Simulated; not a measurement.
## AlN (F-43m): gap on mesh against volume, fitted and tested on a withheld row

System: AlN (F-43m), 1 N and 1 Al in the cell. From the study “Phonons of AlN (F-43m) against volume”.

Method: DFT LDA, scalar-relativistic, plane waves, PAW; PAW set soft_1. Settings shared by all rows: cutoff 420 eV. The PAW files were made for PBE; the program adapts parts of them to the functional of the run, but their partial waves stay those of PBE, an approximation that was not tested in this session. Only the zone centre was solved, so an instability at another wavevector cannot show here.

Each row is one cell with its response, relaxed at fixed volume as far as symmetry leaves anything free; energies are extrapolated to zero smearing, and E0 is that at rest; shape and atoms are relaxed in each cell where symmetry leaves them free.

The table, with one value held back:

```csv
volume (Å³/atom),gap on mesh (eV)
9.2098,3.28959
9.4144,3.28197
9.6191,3.27390
9.8238,?
10.028,3.25800
10.131,3.25410
10.233,3.24969
10.438,3.24020
10.642,3.23048
10.847,3.22046
```

What gap on mesh should the row at volume = 9.8238 Å³/atom hold? Fit a suitable law to the other rows.

**Law.** While the same band edges bound the gap, it moves smoothly with the deformation; a parabola in u = ln(V/10.131) holds the slope and its change. In symbols, E_g = c0 + c1 u + c2 u², with gap on mesh in eV.

**Fit.** Least squares on 9 rows gives c0 = 3.25375, c1 = -0.437451 and c2 = -0.689821.

| volume (Å³/atom) | u | computed | fit | computed − fit |
| --- | --- | --- | --- | --- |
| 9.2098 | -0.095332 | 3.28959 | 3.289184 | 0.000406 |
| 9.4144 | -0.07336 | 3.28197 | 3.282129 | -0.000159 |
| 9.6191 | -0.051849 | 3.27390 | 3.274577 | -0.000677 |
| 10.028 | -0.010219 | 3.25800 | 3.258148 | -0.000148 |
| 10.131 | 0 | 3.25410 | 3.253750 | 0.000350 |
| 10.233 | 0.010018 | 3.24969 | 3.249298 | 0.000392 |
| 10.438 | 0.029853 | 3.24020 | 3.240076 | 0.000124 |
| 10.642 | 0.049208 | 3.23048 | 3.230553 | -0.000073 |
| 10.847 | 0.068289 | 3.22046 | 3.220660 | -0.000200 |

The slope at u = 0 is -0.437 eV per unit of ln V, the volume deformation potential of the gap.

**Prediction.** At volume = 9.8238 Å³/atom, u = -0.030792, so the law predicts 3.266566 eV. The computed value is 3.26670 eV, 0.000134 above the prediction (under 0.1 % of it). The row lies between fitted rows, so this is an interpolation. The miss is smaller than the rms residual of the fit, 0.000335.

Measured cost of this study's runs, whether or not they are used above (LDA, AlN, 2 atoms, cutoff 420 eV), all on 4 threads of AMD EPYC 7B13 (Zen 3), shared host:

| run | k-mesh | runs | wall time |
| --- | --- | --- | --- |
| cell relaxation | 10×10×10 | 1 | 1.3 s |
| cell relaxation | 12×12×12 | 1 | 1.5 s |
| DFPT phonons and Raman tensors | 12×12×12 | 1 | 25 s |
| SCF | 12×12×12 | 9 | 0.42 to 0.48 s each |
| DFPT phonons | 12×12×12 | 9 | 4.3 to 5 s each |

[Logs are printed without paths, hosts, clocks, repeated set-up lines and the standing remarks that a program may print on its own settings, such as how far it seeks lower states.]

[Hosts, paths, dates, database ids (printed as entryN), source tags and the programs' standing remarks are cut or masked in the printed files.]
